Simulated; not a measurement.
## Mn3GaC: which magnetic order is lowest

A self-consistent run ends on one state, which hangs on the start. Several orders of Mn3GaC are therefore started and their energies compared.

Program: an electronic-structure code. Level of theory: PBEsol; plane-wave spin-polarised DFT, collinear, PAW, self-consistent single point; PAW set soft_1. Results are calculated unless marked as measured.

### 1. The starting structure

The structure is cubic, space group Pm-3m (No. 221). Conventional cell: a = 3.896 Å, b = 3.896 Å, c = 3.896 Å, α = 90.00°, β = 90.00°, γ = 90.00°. Nearest to Mn lie 2 C at 1.95 Å and 8 Mn at 2.75 Å and 4 Ga at 2.75 Å. Nearest to Ga lie 12 Mn at 2.75 Å. C has 6 Mn at 1.95 Å nearest. Farther neighbours are not listed.

### 2. Start 1: ferro +++

The first start has every moment pointing the same way.

input.yaml

```yaml
crystal:
  lattice:
    - [3.896, 0.0, 0.0]
    - [0.0, 3.896, 0.0]
    - [0.0, 0.0, 3.896]
  atoms:
    - { symbol: Mn, position: [0.0, 0.5, 0.5], spin: 3.5 }
    - { symbol: Mn, position: [0.5, 0.0, 0.5], spin: 3.5 }
    - { symbol: Mn, position: [0.5, 0.5, 0.0], spin: 3.5 }
    - { symbol: Ga, position: [0.0, 0.0, 0.0] }
    - { symbol: C, position: [0.5, 0.5, 0.5] }
magnetization:
  spin_polarized: true
kpoints:
  mp_grid: { grid: [10, 10, 10] }
hamiltonian:
  xc: pbesol
  pseudopotentials: { kind: paw, paw: { folder: soft_1 }, xc_functional: pbe }
scf:
  occupations: { method: fermi_dirac, width: 0.1 }
  lower_state_search: "off"
checkpoint:
  write: ground.run
  compress: false
  write_wavefunctions: false
  write_every: 100000
```

Launch:

```bash
$ dft run input.yaml --threads 4 --pin off --max-ram 8192MiB --backend cpu --events-out ev --progress --plain --runs-dir out
```

Numbers of over 12 decimals in the logs are rounded to 6 here.

Output:

```text
Engine: dft, aarch64-unknown-linux-gnu
Pseudopotentials: kind: paw
Pseudopotential: Mn, paw, valence charge 15, recommended cutoff 420 eV (normal), soft_1/Mn.paw
Pseudopotential: Ga, paw, valence charge 13, recommended cutoff 420 eV (normal), soft_1/Ga.paw
Pseudopotential: C, paw, valence charge 4, recommended cutoff 420 eV (normal), soft_1/C.paw
Functional definition: PBEsol
  exchange = pbesol_x
  correlation = pbesol_c
Crystal: 5 atoms, lattice volume = 59.137 Å³
Basis set: ecut = 420 eV, 1189 PW (Γ)
Bands: 44, of which v1, the nominal top of the filled ones, is band 31 counted from 1 (30 counted from 0)
Symmetry: 48 space group operations
Space group: Pm-3m (ITA 221), of the structure as read, at distance tolerance 3.9e-5 Å
Magnetic group: BNS 221.92 (UNI 1594), of the structure as read, at distance tolerance 3.9e-5 Å
k-points: 56 of 1000
Non-local potential: Mn, projectors of the file, l = 0: 3, l = 1: 2, l = 2: 3, l = 3: 1
Non-local potential: Ga, projectors of the file, l = 0: 2, l = 1: 2, l = 2: 3, l = 3: 1
Non-local potential: C, projectors of the file, l = 0: 2, l = 1: 2, l = 2: 1
PAW form: soft (Blöchl's): semilocal exchange-correlation on the pseudo side does not see the compensation charge
PAW frozen core: Mn, regenerated for the run's functional, and the local potential with it (the file was generated under x = pbe(κ = 0.804, μ = 0.219515), c = pbe(β = 0.066725))
PAW frozen core: Ga, regenerated for the run's functional, and the local potential with it (the file was generated under x = pbe(κ = 0.804, μ = 0.219515), c = pbe(β = 0.066725))
PAW frozen core: C, regenerated for the run's functional, and the local potential with it (the file was generated under x = pbe(κ = 0.804, μ = 0.219515), c = pbe(β = 0.066725))
PAW one-centre angular grid: Mn, 590 points (default); XC on 64 Gauss nodes
PAW one-centre angular grid: Ga, 590 points (default); XC on 64 Gauss nodes
PAW one-centre angular grid: C, 110 points (default); XC on 64 Gauss nodes
Initial density: superposition of atomic densities (chi_scale 0.1, normalization cell, long waves kept (reshape's long-wave potential 0.01 eV rms))
Starting moments: Σ|m| = 10.5 μB on 3 of 5 sites
Initial wavefunctions: pseudopotential atomic-orbital guess
Functional: x = pbesol(κ = 0.804, μ = 0.123457), c = pbesol(β = 0.046)
SCF iter   1: F=—  HF=-15596.954987 eV  |F-HF|=—  |Δ(HF+E_count)|=         —  Δρ=5.28e-2 (↑3.82e-2 ↓5.28e-2)  dr2=3.82e0  dr2_m=6.65e-1  M=8.330 μB ∫|m|=8.919 μB  β_m=0.30  ethr=3.10e-3  ⟨swp⟩=6.3  Hψ=16392  notcnv=0
preconditioner: auto → Kerker (q_TF=auto, 2.750 Å⁻¹)  [metal: Δε(μ)=0.002 eV  Ē_g=10.689 eV  σ=0.100 eV  W_gap=0.01  n_scr=18 (ndim 8)  ℏωp=29.8 eV  f_vac=0.000  D(μ)=4.16/eV (n_scr^D=32)]
spin=Collinear: Kerker preconditioning applied to the charge; magnetization (m = ρ↑ − ρ↓) channel mixes plain (no charge-response kernel on spin).
SCF iter   2: F=—  HF=-15596.563557 eV  |F-HF|=—  |Δ(HF+E_count)|=   3.91e-1  Δρ=4.73e-2 (↑3.46e-2 ↓4.73e-2)  dr2=1.79e0  dr2_m=7.02e-1  M=8.184 μB ∫|m|=8.855 μB  β_m=0.30  ethr=3.10e-3  ⟨swp⟩=2.0  Hψ=6789  notcnv=0  defer=266
Mixer restart at iter 2: flushing history
spin-set hold released at iteration 2 (the charge has settled, or the pull on large starting moments outlasts its swing): the magnetisation degrees of freedom join the quasi-Newton model from the next iteration; the mixer history was flushed
SCF iter   3: F=—  HF=-15596.488077 eV  |F-HF|=—  |Δ(HF+E_count)|=   7.55e-2  Δρ=4.05e-2 (↑3.13e-2 ↓4.05e-2)  dr2=8.86e-1  dr2_m=6.00e-1  M=7.854 μB ∫|m|=8.586 μB  β_m=0.47  ethr=2.89e-3  ⟨swp⟩=2.0  Hψ=5612  notcnv=0  defer=266
SCF iter   4: F=—  HF=-15596.574918 eV  |F-HF|=—  |Δ(HF+E_count)|=   8.68e-2  Δρ=2.42e-2 (↑2.42e-2 ↓2.34e-2)  dr2=8.60e-2  dr2_m=2.98e-1  M=6.737 μB ∫|m|=7.614 μB  β_m=0.54  ethr=1.43e-3  ⟨swp⟩=2.0  Hψ=6662  notcnv=0  defer=267
SCF iter   5: F=—  HF=-15596.697119 eV  |F-HF|=—  |Δ(HF+E_count)|=   1.22e-1  Δρ=8.70e-3 (↑8.70e-3 ↓7.59e-3)  dr2=9.69e-3  dr2_m=3.22e-2  M=5.908 μB ∫|m|=6.743 μB  β_m=0.71  ethr=1.39e-4  ⟨swp⟩=2.1  Hψ=8487  notcnv=0  defer=267
SCF iter   6: F=—  HF=-15596.705542 eV  |F-HF|=—  |Δ(HF+E_count)|=   8.42e-3  Δρ=4.81e-3 (↑4.81e-3 ↓3.26e-3)  dr2=7.69e-3  dr2_m=6.53e-3  M=5.524 μB ∫|m|=6.289 μB  β_m=0.70  ethr=1.56e-5  ⟨swp⟩=2.9  Hψ=9700  notcnv=0  defer=244
SCF iter   7: F=—  HF=-15596.702380 eV  |F-HF|=—  |Δ(HF+E_count)|=   3.16e-3  Δρ=2.76e-3 (↑1.45e-3 ↓2.76e-3)  dr2=1.39e-3  dr2_m=2.25e-3  M=5.463 μB ∫|m|=6.185 μB  β_m=0.85  ethr=1.24e-5  ⟨swp⟩=2.0  Hψ=6115  notcnv=0  defer=244
SCF iter   8: F=—  HF=-15596.705086 eV  |F-HF|=—  |Δ(HF+E_count)|=   2.71e-3  Δρ=1.86e-3 (↑1.86e-3 ↓9.08e-4)  dr2=1.07e-3  dr2_m=9.66e-4  M=5.302 μB ∫|m|=5.996 μB  β_m=0.89  ethr=2.24e-6  ⟨swp⟩=2.0  Hψ=6256  notcnv=0  defer=244
SCF iter   9: F=—  HF=-15596.705909 eV  |F-HF|=—  |Δ(HF+E_count)|=   8.23e-4  Δρ=1.34e-3 (↑1.34e-3 ↓9.18e-4)  dr2=2.16e-3  dr2_m=2.89e-5  M=5.207 μB ∫|m|=5.877 μB  β_m=0.74  ethr=1.72e-6  ⟨swp⟩=2.1  Hψ=8800  notcnv=0  defer=244
SCF iter  10: F=—  HF=-15596.705504 eV  |F-HF|=—  |Δ(HF+E_count)|=   4.05e-4  Δρ=1.46e-4 (↑1.46e-4 ↓1.41e-4)  dr2=3.67e-5  dr2_m=4.45e-6  M=5.166 μB ∫|m|=5.830 μB  β_m=0.87  ethr=1.72e-6  ⟨swp⟩=2.4  Hψ=6848  notcnv=0  defer=244
SCF iter  11: F=—  HF=-15596.705510 eV  |F-HF|=—  |Δ(HF+E_count)|=   6.44e-6  Δρ=8.44e-5 (↑8.44e-5 ↓5.76e-5)  dr2=8.10e-6  dr2_m=1.50e-6  M=5.157 μB ∫|m|=5.820 μB  β_m=0.91  ethr=5.93e-8  ⟨swp⟩=2.4  Hψ=7310  notcnv=0  defer=244
SCF iter  12: F=—  HF=-15596.705509 eV  |F-HF|=—  |Δ(HF+E_count)|=   6.83e-7  Δρ=2.00e-5 (↑2.00e-5 ↓1.19e-5)  dr2=2.07e-7  dr2_m=6.41e-8  M=5.151 μB ∫|m|=5.813 μB  β_m=0.89  ethr=1.31e-8  ⟨swp⟩=2.1  Hψ=6098  notcnv=0  defer=244
iter 13 met the thresholds in force, and the SCF goes on: an eigenvalue changes by 0.64 meV, over its tolerance of 0.50 meV (output.eigenvalues, Limitations)
SCF iter  13: F=-15596.705509 eV  HF=-15596.705509 eV  |F-HF|=3.44e-8  |Δ(HF+E_count)|=   7.54e-9  Δρ=1.24e-5 (↑1.24e-5 ↓3.26e-6)  dr2=6.40e-8  dr2_m=2.45e-8  M=5.151 μB ∫|m|=5.814 μB  β_m=0.94  ethr=1.61e-10  ⟨swp⟩=2.3  Hψ=9025  notcnv=0
SCF iter  14: F=-15596.705509 eV  HF=-15596.705509 eV  |F-HF|=3.20e-10  |Δ(HF+E_count)|=   7.16e-9  Δρ=9.08e-7 (↑9.08e-7 ↓7.44e-7)  dr2=5.60e-10  dr2_m=2.32e-10  M=5.152 μB ∫|m|=5.814 μB  ethr=1.03e-10  ⟨swp⟩=1.0  Hψ=11945  notcnv=0
SCF 1 converged in 14 iterations: F = -15596.705509 eV  dr2 = 5.60e-10
  greatest PAW one-centre occupation: 1.001 electrons in one spin orbital (limit 2), on the Mn atom at site 2 (counted from 0), in its partial waves of l = 1
SCF converged after 14 iterations
an eigenvalue changed by more than its tolerance at an iteration that met the thresholds in force, so the SCF went on 1 time: the last check found none over its tolerance
Magnetization: 5.1517 μB (33.5758 up, 28.4242 down)
Absolute magnetization: 5.8099 μB (∫|ρ↑−ρ↓|, with the PAW one-centre terms)
Spin contamination: 0.0932 ħ² per cell (⟨S²⟩ above its minimum at these occupations)
Per-site moments (μB) at R_I (Å): [(1.576603, 0.80355), (1.576603, 0.80355), (1.576603, 0.80355), (-0.103757, 1.136391), (-0.141911, 0.80355)]
Free energy (F): -15596.705509 eV
Harris-Foulkes:  -15596.705509 eV  (|F-HF|=3.20e-10)
Internal energy: -15596.529575 eV  (E = F + TS)
E sigma→0 (E₀):  -15596.617542 eV
Entropy (-TS):   -0.175935 eV (-35.187 meV/atom)
Fermi energy:    15.210223 eV
--- Per-component energies (eV) ---
  E_band       = -635.500226
  E_kinetic    = 1156.293574
  E_local      = -7386.477779  (includes V_loc(G=0)·N_el)
  E_nonlocal   = 1307.825528
  E_hartree    = 3140.828463
  E_xc         = -436.205440
  E_vxc        = -533.433851  (∫ρ·V_xc dr)
  E_paw        = -5940.184712  (= ΣΔE_a)
  E_vpaw       = -1461.364169  (= ΣTr[D̂ρ^β])
  E_aug_tail   = 0.000122  (compensation charges beyond the density's cutoff)
  E_ewald      = -7440.002362
  E_core_change = 1.393031  (= ΣΔE_core)
  E_smearing   = -0.175935  (= −TS)
  E_closure    = 0.000000  (closes the sum)
  Σ components = -15596.705509   (vs F -15596.705509, Δ=0.00e0)
```

Run time: 5.1 s. Hardware: 4 threads of Arm Neoverse V2, shared host; peak memory 0.47 GiB.

Site moment by atom:

| atom | site moment (μB) |
| --- | --- |
| Mn1 | 1.58 |
| Mn2 | 1.58 |
| Mn3 | 1.58 |
| Ga4 | -0.10 |
| C5 | -0.14 |

The run ends ferromagnetic, with moments up to 1.58 μB.

### 3. Order 2, typed as ferri ++−

Opposed moments come next; the k mesh has the same density, so that energies compare.

Edit input.yaml of step 2 so:

```diff
@@ -8,3 +8,3 @@
     - { symbol: Mn, position: [0.5, 0.0, 0.5], spin: 3.5 }
-    - { symbol: Mn, position: [0.5, 0.5, 0.0], spin: 3.5 }
+    - { symbol: Mn, position: [0.5, 0.5, 0.0], spin: -3.5 }
     - { symbol: Ga, position: [0.0, 0.0, 0.0] }
```

Output:

```text
[...]
Crystal: 5 atoms, lattice volume = 59.137 Å³
Basis set: ecut = 420 eV, 1189 PW (Γ)
Bands: 44, of which v1, the nominal top of the filled ones, is band 31 counted from 1 (30 counted from 0)
Symmetry: 16 space group operations
[...]
k-points: 126 of 1000
[...]
Starting moments: Σ|m| = 10.5 μB on 3 of 5 sites
[...]
SCF iter   1: F=—  HF=-15596.972215 eV  |F-HF|=—  |Δ(HF+E_count)|=         —  Δρ=5.03e-2 (↑4.42e-2 ↓5.03e-2)  dr2=4.43e0  dr2_m=6.98e-1  M=2.846 μB ∫|m|=8.878 μB  β_m=0.30  ethr=3.10e-3  ⟨swp⟩=5.5  Hψ=36182  notcnv=0  defer=187
[...]
SCF iter  17: F=-15596.624301 eV  HF=-15596.624301 eV  |F-HF|=2.08e-8  |Δ(HF+E_count)|=   6.47e-8  Δρ=4.54e-6 (↑4.54e-6 ↓4.19e-6)  dr2=2.55e-8  dr2_m=2.60e-9  M=0.633 μB ∫|m|=5.707 μB  ethr=1.61e-10  ⟨swp⟩=2.0  Hψ=25091  notcnv=0
SCF 1 converged in 17 iterations: F = -15596.624301 eV  dr2 = 2.55e-8
[...]
SCF converged after 17 iterations
Magnetization: 0.6330 μB (31.3165 up, 30.6835 down)
Absolute magnetization: 5.7109 μB (∫|ρ↑−ρ↓|, with the PAW one-centre terms)
[...]
Per-site moments (μB) at R_I (Å): [(1.318478, 0.80355), (1.318478, 0.80355), (-2.016179, 0.80355), (-0.031513, 1.136391), (-0.024483, 0.80355)]
Free energy (F): -15596.624301 eV
[...]
Internal energy: -15596.474380 eV  (E = F + TS)
E sigma→0 (E₀):  -15596.549341 eV
Entropy (-TS):   -0.149921 eV (-29.984 meV/atom)
Fermi energy:    15.189458 eV
[...]
```

Wall time 12 s (4 threads); peak memory 0.67 GiB; 46 s of CPU time.

Site moment by atom:

| atom | site moment (μB) |
| --- | --- |
| Mn1 | 1.32 |
| Mn2 | 1.32 |
| Mn3 | -2.02 |
| Ga4 | -0.03 |
| C5 | -0.02 |

The run ends ferrimagnetic, with moments up to 2.02 μB, 16.2 meV an atom above the first run in free energy.

### 4. Order 3, typed as antiferro q=(0,0,1/2) +−−++−

Wavevectors q are in fractions of the reciprocal vectors of the first cell as typed.

The cell is doubled to 10 atoms to hold this order.

input.yaml, the sections that differ from step 3:

```yaml
crystal:
  lattice:
    - [3.896, 0.0, 0.0]
    - [0.0, 3.896, 0.0]
    - [0.0, 0.0, 7.792]
  atoms:
    - { symbol: Mn, position: [0.0, 0.5, 0.25], spin: 3.5 }
    - { symbol: Mn, position: [0.0, 0.5, 0.75], spin: -3.5 }
    - { symbol: Mn, position: [0.5, 0.0, 0.25], spin: -3.5 }
    - { symbol: Mn, position: [0.5, 0.0, 0.75], spin: 3.5 }
    - { symbol: Mn, position: [0.5, 0.5, 0.0], spin: 3.5 }
    - { symbol: Mn, position: [0.5, 0.5, 0.5], spin: -3.5 }
    - { symbol: Ga, position: [0.0, 0.0, 0.0] }
    - { symbol: Ga, position: [0.0, 0.0, 0.5] }
    - { symbol: C, position: [0.5, 0.5, 0.25] }
    - { symbol: C, position: [0.5, 0.5, 0.75] }
kpoints:
  mp_grid: { grid: [10, 10, 5] }
# magnetization, hamiltonian, scf, checkpoint: as in step 3
```

Output:

```text
[...]
Crystal: 10 atoms, lattice volume = 118.273 Å³
Basis set: ecut = 420 eV, 2355 PW (Γ)
Bands: 87, of which v1, the nominal top of the filled ones, is band 62 counted from 1 (61 counted from 0)
Symmetry: 8 space group operations
[...]
k-points: 63 of 500 (time reversal used)
[...]
Starting moments: Σ|m| = 21 μB on 6 of 10 sites
[...]
Free energy (F): -31193.257716 eV
[...]
Internal energy: -31192.946886 eV  (E = F + TS)
E sigma→0 (E₀):  -31193.102301 eV
Entropy (-TS):   -0.310830 eV (-31.083 meV/atom)
Fermi energy:    15.203967 eV
[...]
[key lines of the parts left out:]
SCF converged after 19 iterations
Magnetization: 0.0000 μB (62.0000 up, 62.0000 down)
```

It took 26 s on 4 threads; peak memory 0.98 GiB.

Site moment by atom:

| atom | site moment (μB) |
| --- | --- |
| Mn1 | 1.93 |
| Mn2 | -1.93 |
| Mn3 | -1.93 |
| Mn4 | 1.93 |
| Mn5 | 1.10 |
| Mn6 | -1.10 |
| Ga7 | -0.03 |
| Ga8 | 0.03 |
| C9 | 0.00 |
| C10 | 0.00 |

The run ends antiferromagnetic, with moments up to 1.93 μB, 15.3 meV an atom above the first run in free energy.

### 5. Start 4: antiferro q=(1/2,1/2,1/2) +−+−+−

The density is converged from the given moments; the state reached depends on that start.

This order needs a doubled cell of 10 atoms.

This run holds the same structure in another cell (a 3.896 → 7.792 Å, b 3.896 → 5.510 Å, c 7.792 → 5.510 Å, α 90.0 → 60.0°, β 90.0 → 45.0°, γ 90.0 → 45.0°).

input.yaml, the sections that differ from step 4:

```yaml
crystal:
  lattice:
    - [7.792, 0.0, 0.0]
    - [3.896, 3.896, 0.0]
    - [3.896, 0.0, 3.896]
  atoms:
    - { symbol: Mn, position: [0.5, 0.5, 0.5], spin: 3.5 }
    - { symbol: Mn, position: [0.0, 0.5, 0.5], spin: -3.5 }
    - { symbol: Mn, position: [0.0, 0.0, 0.5], spin: 3.5 }
    - { symbol: Mn, position: [0.5, 0.0, 0.5], spin: -3.5 }
    - { symbol: Mn, position: [0.0, 0.5, 0.0], spin: 3.5 }
    - { symbol: Mn, position: [0.5, 0.5, 0.0], spin: -3.5 }
    - { symbol: Ga, position: [0.0, 0.0, 0.0] }
    - { symbol: Ga, position: [0.5, 0.0, 0.0] }
    - { symbol: C, position: [0.75, 0.5, 0.5] }
    - { symbol: C, position: [0.25, 0.5, 0.5] }
kpoints:
  mp_grid: { grid: [5, 10, 10] }
# magnetization, hamiltonian, scf, checkpoint: as in step 4
```

Output:

```text
[...]
Crystal: 10 atoms, lattice volume = 118.273 Å³
Basis set: ecut = 420 eV, 2277 PW (Γ)
Bands: 87, of which v1, the nominal top of the filled ones, is band 62 counted from 1 (61 counted from 0)
Symmetry: 12 space group operations
[...]
k-points: 58 of 500
[...]
Starting moments: Σ|m| = 21 μB on 6 of 10 sites
[...]
Free energy (F): -31193.375541 eV
[...]
Internal energy: -31193.025361 eV  (E = F + TS)
E sigma→0 (E₀):  -31193.200451 eV
Entropy (-TS):   -0.350180 eV (-35.018 meV/atom)
Fermi energy:    15.157711 eV
[...]
[key lines of the parts left out:]
SCF converged after 13 iterations
Magnetization: 0.0000 μB (62.0000 up, 62.0000 down)
```

Elapsed: 8.7 s, on 4 threads; peak memory 1 GiB.

The run ends antiferromagnetic, with moments up to 1.54 μB, 3.55 meV an atom above the first run in free energy.

### 6. Run 5 (antiferro q=(0,0,1/2) +−+−+−)

The density is converged from the given moments; the state reached depends on that start.

The cell is doubled to 10 atoms to hold this order.

input.yaml, the sections that differ from step 5:

```yaml
crystal:
  lattice:
    - [3.896, 0.0, 0.0]
    - [0.0, 3.896, 0.0]
    - [0.0, 0.0, 7.792]
  atoms:
    - { symbol: Mn, position: [0.0, 0.5, 0.25], spin: 3.5 }
    - { symbol: Mn, position: [0.0, 0.5, 0.75], spin: -3.5 }
    - { symbol: Mn, position: [0.5, 0.0, 0.25], spin: 3.5 }
    - { symbol: Mn, position: [0.5, 0.0, 0.75], spin: -3.5 }
    - { symbol: Mn, position: [0.5, 0.5, 0.0], spin: 3.5 }
    - { symbol: Mn, position: [0.5, 0.5, 0.5], spin: -3.5 }
    - { symbol: Ga, position: [0.0, 0.0, 0.0] }
    - { symbol: Ga, position: [0.0, 0.0, 0.5] }
    - { symbol: C, position: [0.5, 0.5, 0.25] }
    - { symbol: C, position: [0.5, 0.5, 0.75] }
kpoints:
  mp_grid: { grid: [10, 10, 5] }
# magnetization, hamiltonian, scf, checkpoint: as in step 5
```

Output:

```text
[...]
Crystal: 10 atoms, lattice volume = 118.273 Å³
Basis set: ecut = 420 eV, 2355 PW (Γ)
Bands: 87, of which v1, the nominal top of the filled ones, is band 62 counted from 1 (61 counted from 0)
[... 1 set-up line left out ...]
[...]
k-points: 63 of 500 (time reversal used)
[...]
Starting moments: Σ|m| = 21 μB on 6 of 10 sites
[...]
Per-site moments (μB) at R_I (Å): [(1.622781, 0.80355), (-1.622781, 0.80355), (1.622781, 0.80355), (-1.622781, 0.80355), (1.752273, 0.80355), (-1.752273, 0.803550), (-0.029143, 1.136391), (0.029143, 1.136391), (-0.081905, 0.80355), (0.081905, 0.803550)]
Free energy (F): -31193.341748 eV
[...]
Internal energy: -31193.006092 eV  (E = F + TS)
E sigma→0 (E₀):  -31193.173920 eV
Entropy (-TS):   -0.335656 eV (-33.566 meV/atom)
Fermi energy:    15.198408 eV
[...]
[key lines of the parts left out:]
SCF converged after 17 iterations
Magnetization: 0.0000 μB (62.0000 up, 62.0000 down)
```

It took 25 s on 4 threads; peak memory 0.98 GiB; 100 s of CPU time.

The run ends antiferromagnetic, with moments up to 1.75 μB, 6.93 meV an atom above the first run in free energy.

### 7. Ranking

Lowest of the starts tried; no proof of the ground state. Ranking, by row:

| typed order | final state | order kept | energy over the lowest (meV an atom) | energy (meV a magnetic atom) | largest moment (μB) | net moment (μB a cell) | atoms |
| --- | --- | --- | --- | --- | --- | --- | --- |
| ferro +++ | ferromagnetic | yes | 0 | 0 | 1.577 | 5.152 | 5 |
| antiferro q=(1/2,1/2,1/2) +-+-+- | antiferromagnetic | yes | 3.548 | 5.913 | 1.536 | 0 | 10 |
| antiferro q=(0,0,1/2) +-+-+- | antiferromagnetic | yes | 6.927 | 11.54 | 1.752 | 0 | 10 |
| antiferro q=(0,0,1/2) +--++- | antiferromagnetic | yes | 15.33 | 25.55 | 1.926 | 0 | 10 |
| ferri ++- | ferrimagnetic | yes | 16.24 | 27.07 | 2.016 | 0.633 | 5 |

### 8. Against a Heisenberg model

Couplings from a run on the lowest state (constrained moments), for some of the shells:

| pair | distance (Å) | mean J (meV) | range within the shell (meV) |
| --- | --- | --- | --- |
| Mn–Mn | 2.75 | -8.61 | 0 |
| Mn–Mn | 3.90 | -1.98 | 16 |
| Mn–Mn | 4.77 | 1.18 | 0 |
| Mn–Mn | 5.51 | 1.44 | 2.3 |
| Mn–Mn | 6.16 | -0.138 | 0 |
| Mn–Mn | 6.75 | -0.289 | 0 |
| Mn–Mn | 7.29 | 0.0615 | 0 |
| Mn–Mn | 7.79 | 0.390 | 0.086 |

With E = −Σ J e·e over ordered pairs, summed pair by pair out to 8.26 Å, the orders cost (meV a magnetic atom):

| typed order | self-consistent | from the couplings |
| --- | --- | --- |
| ferro +++ | 0.0 | 0.0 |
| antiferro q=(1/2,1/2,1/2) +-+-+- | 5.9 | -74.4 |
| antiferro q=(0,0,1/2) +-+-+- | 11.5 | -6.3 |
| antiferro q=(0,0,1/2) +--++- | 25.6 | -64.8 |
| ferri ++- | 27.1 | -61.3 |

### 9. Outcome

```json
{
 "lowest state found": "ferromagnetic (typed ferro +++)",
 "largest site moment in that state": "1.58 μB",
 "net moment a cell in that state": "5.15 μB",
 "next state": "antiferromagnetic, 5.91 meV a magnetic atom higher"
}
```

**Reading.** Of the runs that finished, the ferromagnetic state from the start «ferro +++» lies lowest, with moments up to 1.58 μB, 5.9 meV a magnetic atom below the next, an antiferromagnetic state. A coupling run on the lowest state with moments reads a negative rotation (-310 meV a cell at q = (0.00, 0.00, -0.50) of its cell, a point of a coarse mesh), so another order, collinear or not, may lie lower; for orders in the ranking the self-consistent energies outweigh this reading. The couplings rank the orders otherwise than the self-consistent runs; why was not tested.

What this leaves open: Only free energies at a smearing of 0.1 eV are compared; with states at the Fermi level the differences shift at zero width. Only the starts of this study were tried, which is no proof of the ground state: further patterns and wavevectors are not in the ranking. The cell is a database entry; whether it is the phase that this substance takes at low temperature was not checked, so the results belong to this structure alone. The program's own search for lower states was off in the run that this rests on.

[Logs and program files are shortened in this print: banners, set-up blocks, solver, clock and traceback lines can be left out without a mark of their own.]

[Logs are printed without paths, hosts, clocks, repeated set-up lines and the standing remarks that a program may print on its own settings, such as how far it seeks lower states.]

[Hosts, paths, dates, database ids (printed as entryN), source tags and the programs' standing remarks are cut or masked in the printed files.]

[Where a cell is said to come from a database of computed structures, the database is the Materials Project.]
